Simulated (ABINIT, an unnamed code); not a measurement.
SrTiO3 (Tausonite), treated twice.

```cif
data_structure
_symmetry_space_group_name_H-M 'P 1'
_symmetry_Int_Tables_number 1
_cell_length_a 3.9053
_cell_length_b 3.9053
_cell_length_c 3.9053
_cell_angle_alpha 90.000
_cell_angle_beta 90.000
_cell_angle_gamma 90.000
_cell_volume 59.56
loop_
_atom_site_label
_atom_site_type_symbol
_atom_site_fract_x
_atom_site_fract_y
_atom_site_fract_z
_atom_site_occupancy
Sr1 Sr 0.50000 0.50000 0.50000 1
Ti2 Ti 0.00000 0.00000 0.00000 1
O3 O 0.50000 0.00000 0.00000 1
O4 O 0.00000 0.50000 0.00000 1
O5 O 0.00000 0.00000 0.50000 1
```

The cell and positions come from the Crystallography Open Database and are kept as given unless a step says otherwise.

The first (ABINIT, G0W0 on PBE, norm-conserving files, 4×4×4 mesh, 238 bands, screening to 212.2 eV, Godby-Needs plasmon pole) moved the gap on the mesh from 1.91 eV to 3.48 eV.

Q: What gap does the second give (ABINIT, G0W0 on PBE, norm-conserving files, 4×4×4 mesh, 238 bands, screening to 212.2 eV, contour deformation)?

3.51 eV, that is +0.03 eV from the first. These two treatments agree here; that need not hold for other pole counts or grids.

In the G0W0 run levels were corrected at 2 k points alone, so a gap called «on the mesh» is the least over those, and an edge elsewhere would be missed.

The 4×4×4 mesh is coarse for this cell, which bears on the long-range parts of exchange and screening.

Wall times in the study that this comes from, which may hold more runs than are used here (ABINIT, PBE, SrTiO3, 5 atoms, cutoff 38 Ha), all on 4 MPI ranks of Arm Neoverse V2, shared host:

| run | k-mesh | bands | screening cutoff | frequencies | wall time |
| --- | --- | --- | --- | --- | --- |
| SCF | 6×6×6 | – | – | – | 36 s |
| states at fixed density | 4×4×4 | 562 | – | – | 3.6 min |
| screening | 4×4×4 | 238 | 7.8 Ha | plasmon pole | 4.2 min |
| G0W0 self-energy | 4×4×4 | 238 | 7.8 Ha | plasmon pole | 56 s |
| screening | 4×4×4 | 238 | 7.8 Ha | – | 40 min |
| G0W0 self-energy | 4×4×4 | 238 | 7.8 Ha | contour deformation | 42 s |

Each time is that of one step. Some steps read the files of earlier runs, which need not all be listed here.

[Paths, hosts, dates, memory and timing lines, banners, echoed tables and standing remarks are left out of the program output.]

[Logs are printed without paths, hosts, clocks, repeated set-up lines and the standing remarks that a program may print on its own settings, such as how far it seeks lower states.]

[Runs of the session that timed out or met a known fault of the program may be left out.]

[Hosts, paths, dates, database ids (printed as entryN), source tags and the programs' standing remarks are cut or masked in the printed files.]

[G0W0 gaps are taken among the corrected bands and points alone; a level outside them can change the order at an edge.]

[Where the unnamed code stands beside ABINIT at settings called matched, ABINIT's density can come from a denser mesh and the files from another edition; pairs whose starting gaps differed by over 0.03 eV were left out, so agreement reads better than it is.]
